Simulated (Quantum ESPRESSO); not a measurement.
# Collinear magnetic orders of MnS2 with Quantum ESPRESSO, part 2 of 2

Aim: find out which collinear order of MnS2 costs least.

Quantum ESPRESSO 7.5; PBE; plane waves with GBRV 1.5 PBE potentials, no spin-orbit coupling.

So far, absolute magnetization (μB): step 2 (run 1 (ferro ++)) 2.49.

## Step 3: Start 2: antiferro +−

File pw.py:

```python
from ase import Atoms
from ase.calculators.espresso import Espresso, EspressoProfile

atoms = Atoms(['Mn', 'Mn', 'S', 'S', 'S', 'S'],
    cell=[[4.681573, 0.0, 0.0],
         [0.0, 5.552881, 0.0],
         [0.0, 0.0, 3.258033]],
    scaled_positions=[[0.5, 0.5, 0.5],
         [0.0, 0.0, 0.0],
         [0.698138, 0.131618, 0.5],
         [0.301862, 0.868382, 0.5],
         [0.198138, 0.368382, 0.0],
         [0.801862, 0.631618, 0.0]],
    pbc=True,
    magmoms=[4.5, -4.5, 0.0, 0.0, 0.0, 0.0])
input_data = {
    'control': {'calculation': 'scf', 'prefix': 'pwscf', 'outdir': './tmp', 'disk_io': 'nowf'},
    'system': {'ecutwfc': 40.0, 'ecutrho': 280.0, 'nbnd': 37, 'occupations': 'smearing', 'smearing': 'fd', 'degauss': 0.00734986, 'nspin': 2},
    'electrons': {'conv_thr': 6e-07, 'electron_maxstep': 150, 'mixing_beta': 0.3},
}
atoms.calc = Espresso(
    profile=EspressoProfile(command='mpirun -n 2 pw.x -nk 2', pseudo_dir='pseudo'),
    pseudopotentials={'S': 's_pbe_v1.4.uspp.F.UPF', 'Mn': 'mn_pbe_v1.5.uspp.F.UPF'},
    input_data=input_data,
    kpts=(6, 6, 6),
    koffset=(0, 0, 0))
atoms.get_potential_energy()
energy = atoms.calc.results['free_energy']
print(f'free energy: {energy:.6f} eV')
print('site moments (muB):', atoms.get_magnetic_moments().round(3))
```

File espresso.pwi:

```
&CONTROL
   calculation      = 'scf'
   outdir           = './tmp'
   prefix           = 'pwscf'
   disk_io          = 'nowf'
   pseudo_dir       = 'pseudo'
/
&SYSTEM
   nbnd             = 37
   ecutwfc          = 40.0
   ecutrho          = 280.0
   occupations      = 'smearing'
   degauss          = 0.00734986
   smearing         = 'fd'
   nspin            = 2
   starting_magnetization(1) = 4.5
   starting_magnetization(2) = -4.5
   starting_magnetization(3) = 0.0
   ntyp             = 3
   nat              = 6
   ibrav            = 0
/
&ELECTRONS
   electron_maxstep = 150
   conv_thr         = 6e-07
   mixing_beta      = 0.3
/
&IONS
/
&CELL
/
&FCP
/
&RISM
/
ATOMIC_SPECIES
Mn  54.938044 mn_pbe_v1.5.uspp.F.UPF
Mn1 54.938044 mn_pbe_v1.5.uspp.F.UPF
S  32.06 s_pbe_v1.4.uspp.F.UPF

K_POINTS automatic
6 6 6  0 0 0

CELL_PARAMETERS angstrom
4.68157300000000 0.00000000000000 0.00000000000000
0.00000000000000 5.55288100000000 0.00000000000000
0.00000000000000 0.00000000000000 3.25803300000000

ATOMIC_POSITIONS angstrom
Mn  2.3407865000 2.7764405000 1.6290165000  
Mn1 0.0000000000 0.0000000000 0.0000000000  
S  3.2683840111 0.7308590915 1.6290165000  
S  1.4131889889 4.8220219085 1.6290165000  
S  0.9275975111 2.0455814085 0.0000000000  
S  3.7539754889 3.5072995915 0.0000000000
```

The run is started by

```console
$ OMP_NUM_THREADS=1 python3 pw.py > pw.log
```

The program printed:

```text
[banner, memory and clock lines left out]
free energy: -7062.053101 eV
site moments (muB): [ 1.224 -1.224  0.006  0.006 -0.006 -0.006]

--- espresso.pwo ---
Program PWSCF v.7.5 starts

Warning: card &CELL ignored
Warning: card &FCP ignored
Warning: card &RISM ignored

     Message from routine setup:
     using ibrav=0 with symmetry is DISCOURAGED, use correct ibrav instead

     bravais-lattice index     =            0
     lattice parameter (alat)  =       8.8469  a.u.
     unit-cell volume          =     571.5606 (a.u.)^3
     number of atoms/cell      =            6
     number of atomic types    =            3
     number of electrons       =        54.00
     number of Kohn-Sham states=           37
     kinetic-energy cutoff     =      40.0000  Ry
     charge density cutoff     =     280.0000  Ry
     scf convergence threshold =      6.0E-07
     mixing beta               =       0.3000
     number of iterations used =            8  plain     mixing
     Exchange-correlation=  SLA  PW   PBX  PBC
                           (   1   4   3   4   0   0   0)

     celldm(1)=   8.846891  celldm(2)=   0.000000  celldm(3)=   0.000000
     celldm(4)=   0.000000  celldm(5)=   0.000000  celldm(6)=   0.000000

     crystal axes: (cart. coord. in units of alat)
               a(1) = (   1.000000   0.000000   0.000000 )
               a(2) = (   0.000000   1.186114   0.000000 )
               a(3) = (   0.000000   0.000000   0.695927 )

     reciprocal axes: (cart. coord. in units 2 pi/alat)
               b(1) = (  1.000000  0.000000  0.000000 )
               b(2) = (  0.000000  0.843089  0.000000 )
               b(3) = (  0.000000  0.000000  1.436932 )

     PseudoPot. # 1 for Mn read from file:
     mn_pbe_v1.5.uspp.F.UPF
     Pseudo is Ultrasoft + core correction, Zval = 15.0

     PseudoPot. # 2 for Mn read from file:
     mn_pbe_v1.5.uspp.F.UPF
     Pseudo is Ultrasoft + core correction, Zval = 15.0

     PseudoPot. # 3 for S  read from file:
     s_pbe_v1.4.uspp.F.UPF
     Pseudo is Ultrasoft + core correction, Zval =  6.0

     atomic species   valence    mass     pseudopotential
     Mn               15.00    54.93804     Mn( 1.00)
     Mn1              15.00    54.93804     Mn( 1.00)
     S                 6.00    32.06000     S ( 1.00)

     Starting magnetic structure
     atomic species   magnetization
     Mn              0.300
     Mn1            -0.300
     S               0.000

      4 Sym. Ops., with inversion, found

   Cartesian axes

     site n.     atom                  positions (alat units)
         1        Mn     tau(   1) = (   0.5000000   0.5930572   0.3479635  )
         2        Mn1    tau(   2) = (   0.0000000   0.0000000   0.0000000  )
         3        S      tau(   3) = (   0.6981380   0.1561140   0.3479635  )
         4        S      tau(   4) = (   0.3018620   1.0300004   0.3479635  )
         5        S      tau(   5) = (   0.1981380   0.4369432   0.0000000  )
         6        S      tau(   6) = (   0.8018620   0.7491712   0.0000000  )

     number of k points=    80  Fermi-Dirac smearing, width (Ry)=  0.0073
                       cart. coord. in units 2pi/alat
        k(    1) = (   0.0000000   0.0000000   0.0000000), wk =   0.0046296
        k(    2) = (   0.0000000   0.0000000   0.2394887), wk =   0.0092593
        k(    3) = (   0.0000000   0.0000000   0.4789774), wk =   0.0092593
        k(    4) = (   0.0000000   0.0000000  -0.7184662), wk =   0.0046296
        k(    5) = (   0.0000000   0.1405148   0.0000000), wk =   0.0092593
        [... 75 further k-points ...]

     Dense  grid:    45233 G-vectors     FFT dimensions: (  48,  60,  36)

     Smooth grid:    19593 G-vectors     FFT dimensions: (  36,  45,  25)

     Check: negative core charge=   -0.000030
     Generating pointlists ...
     new r_m :   0.1979 (alat units)  1.7508 (a.u.) for type    1
     new r_m :   0.1979 (alat units)  1.7508 (a.u.) for type    2
     new r_m :   0.1979 (alat units)  1.7508 (a.u.) for type    3

     Initial potential from superposition of free atoms

     starting charge      52.9997, renormalised to      54.0000
     Starting wfcs are   42 randomized atomic wfcs

     Self-consistent Calculation

     iteration #  1     ecut=    40.00 Ry     beta= 0.30
     Davidson diagonalization with overlap
     ethr =  1.00E-02,  avg # of iterations =  5.0

     total energy              =    -518.27134269 Ry
     estimated scf accuracy    <       2.21252524 Ry

     total magnetization       =     0.00 Bohr mag/cell
     absolute magnetization    =     5.71 Bohr mag/cell

     iteration #  2     ecut=    40.00 Ry     beta= 0.30
     Davidson diagonalization with overlap
     ethr =  4.10E-03,  avg # of iterations =  3.2

     total energy              =    -518.56137548 Ry
     estimated scf accuracy    <       3.97156035 Ry

     total magnetization       =    -0.00 Bohr mag/cell
     absolute magnetization    =     4.42 Bohr mag/cell

     [... further iterations left out ...]

     iteration # 13     ecut=    40.00 Ry     beta= 0.30
     Davidson diagonalization with overlap
     ethr =  8.68E-09,  avg # of iterations =  2.0

     total energy              =    -519.05137286 Ry
     estimated scf accuracy    <       0.00000248 Ry

     total magnetization       =    -0.00 Bohr mag/cell
     absolute magnetization    =     2.90 Bohr mag/cell

     iteration # 14     ecut=    40.00 Ry     beta= 0.30
     Davidson diagonalization with overlap
     ethr =  4.59E-09,  avg # of iterations =  2.4

     Magnetic moment per site  (integrated on atomic sphere of radius R)
     atom   1 (R=0.198)  charge= 12.8308  magn=  1.2241
     atom   2 (R=0.198)  charge= 12.8308  magn= -1.2244
     atom   3 (R=0.198)  charge=  3.6576  magn=  0.0056
     atom   4 (R=0.198)  charge=  3.6576  magn=  0.0056
     atom   5 (R=0.198)  charge=  3.6575  magn= -0.0055
     atom   6 (R=0.198)  charge=  3.6575  magn= -0.0055

     End of self-consistent calculation

     Number of k-points >= 100: set verbosity='high' to print the bands.

     the Fermi energy is    12.2042 ev

!    total energy              =    -519.05137465 Ry
     estimated scf accuracy    <       0.00000014 Ry
     smearing contrib. (-TS)   =      -0.00462046 Ry
     internal energy E=F+TS    =    -519.04675419 Ry

     The total energy is F=E-TS. E is the sum of the following terms:
     one-electron contribution =    -260.58641024 Ry
     hartree contribution      =     157.20004752 Ry
     xc contribution           =     -87.13654611 Ry
     ewald contribution        =    -328.52384537 Ry

     total magnetization       =    -0.00 Bohr mag/cell
     absolute magnetization    =     2.89 Bohr mag/cell

     convergence has been achieved in  14 iterations
```

The job ended after 2.1 min (2 MPI ranks of INTEL XEON PLATINUM 8581C at 2.10GHz (Emerald Rapids), shared host; peak memory 0.6 GiB).

Spin moment in the atom's sphere by atom:

| atom | spin moment in the atom's sphere (μB) |
| --- | --- |
| Mn1 | 1.22 |
| Mn2 | -1.22 |
| S3 | 0.01 |
| S4 | 0.01 |
| S5 | -0.01 |
| S6 | -0.01 |

Numbers from this step:

```
smearing term TS       : 0.06286 eV
magnetization          : 0 μB
absolute magnetization : 2.892 μB
final state            : antiferromagnetic
```

## Step 4: Start 3: no spin polarisation

pw.py: that of step 3 with these lines changed.

```diff
@@ -13,7 +13,6 @@
          [0.801862, 0.631618, 0.0]],
-    pbc=True,
-    magmoms=[4.5, -4.5, 0.0, 0.0, 0.0, 0.0])
+    pbc=True)
 input_data = {
     'control': {'calculation': 'scf', 'prefix': 'pwscf', 'outdir': './tmp', 'disk_io': 'nowf'},
-    'system': {'ecutwfc': 40.0, 'ecutrho': 280.0, 'nbnd': 37, 'occupations': 'smearing', 'smearing': 'fd', 'degauss': 0.00734986, 'nspin': 2},
+    'system': {'ecutwfc': 40.0, 'ecutrho': 280.0, 'nbnd': 37, 'occupations': 'smearing', 'smearing': 'fd', 'degauss': 0.00734986},
     'electrons': {'conv_thr': 6e-07, 'electron_maxstep': 150, 'mixing_beta': 0.3},
@@ -29,2 +28 @@
 print(f'free energy: {energy:.6f} eV')
-print('site moments (muB):', atoms.get_magnetic_moments().round(3))
```

The run is started by

```console
$ OMP_NUM_THREADS=1 python3 pw.py > pw.log
```

The program printed:

```text
     [... lines left out ...]
free energy: -7061.742487 eV
--- espresso.pwo ---
Program PWSCF v.7.5 starts
     [... lines left out ...]
     number of atoms/cell      =            6
     [... lines left out ...]
     number of electrons       =        54.00
     number of Kohn-Sham states=           37
     kinetic-energy cutoff     =      40.0000  Ry
     charge density cutoff     =     280.0000  Ry
     scf convergence threshold =      6.0E-07
     [... lines left out ...]
      8 Sym. Ops., with inversion, found ( 4 have fractional translation)
     [... lines left out ...]
     number of k points=    64  Fermi-Dirac smearing, width (Ry)=  0.0073
     [... lines left out ...]
     iteration # 11     ecut=    40.00 Ry     beta= 0.30
     [... lines left out ...]
     the Fermi energy is    12.0815 ev
!    total energy              =    -519.02854492 Ry
     estimated scf accuracy    <       0.00000001 Ry
     smearing contrib. (-TS)   =      -0.01475976 Ry
     [... lines left out ...]
     convergence has been achieved in  11 iterations
```

Wall time 48 s (2 MPI ranks); peak memory 0.34 GiB; 94 s of CPU time.

This step gave:

- smearing term TS: 0.2008 eV
- final state: non-magnetic (no spin polarisation)

## Step 5: Ranking

An order is kept where moments of 0.15 μB or more survive with the typed signs; meshes match where a doubled cell samples the same k points as the first cell.

Orders:

| start | final state | typed order kept | energy over the lowest (meV a seeded atom) | largest site moment (μB) | net moment (μB a cell of the first run) | mesh matched | CPU time (s) |
| --- | --- | --- | --- | --- | --- | --- | --- |
| ferro ++ | ferromagnetic | yes | 28.37 | 0.9939 | 1.927 | yes | 239.8 |
| antiferro +- | antiferromagnetic | yes | 0 | 1.224 | 0 | yes | 247.5 |
| no spin polarisation | non-magnetic | - | 155.3 | 0 | 0 | yes | 94.43 |

## Step 6: Outcome

| Property | Result |
| --- | --- |
| lowest state found | antiferromagnetic (from antiferro +-) |
| largest site moment | 1.22 μB |
| next state with moments | ferromagnetic, 28.4 meV a seeded atom higher |
| state without moments | 155 meV a seeded atom higher |

In words: This is the lowest of 3 collinear or spinless starts, no proof of the ground state. Energies are free energies at an electronic temperature of 1160 K, which lowers moments and differences where the moments are itinerant. No Hubbard term acts here. In such compounds local and semilocal functionals without one often delocalise the d electrons, and can shrink or lose moments and miss the size, sign and order of the couplings.

[Logs and program files are shortened in this print: banners, set-up blocks, solver, clock and traceback lines can be left out without a mark of their own.]

[Logs are printed without paths, hosts, clocks, repeated set-up lines and the standing remarks that a program may print on its own settings, such as how far it seeks lower states.]

[Hosts, paths, dates, database ids (printed as entryN), source tags and the programs' standing remarks are cut or masked in the printed files.]

[Where a cell is said to come from a database of computed structures, the database is the Materials Project.]
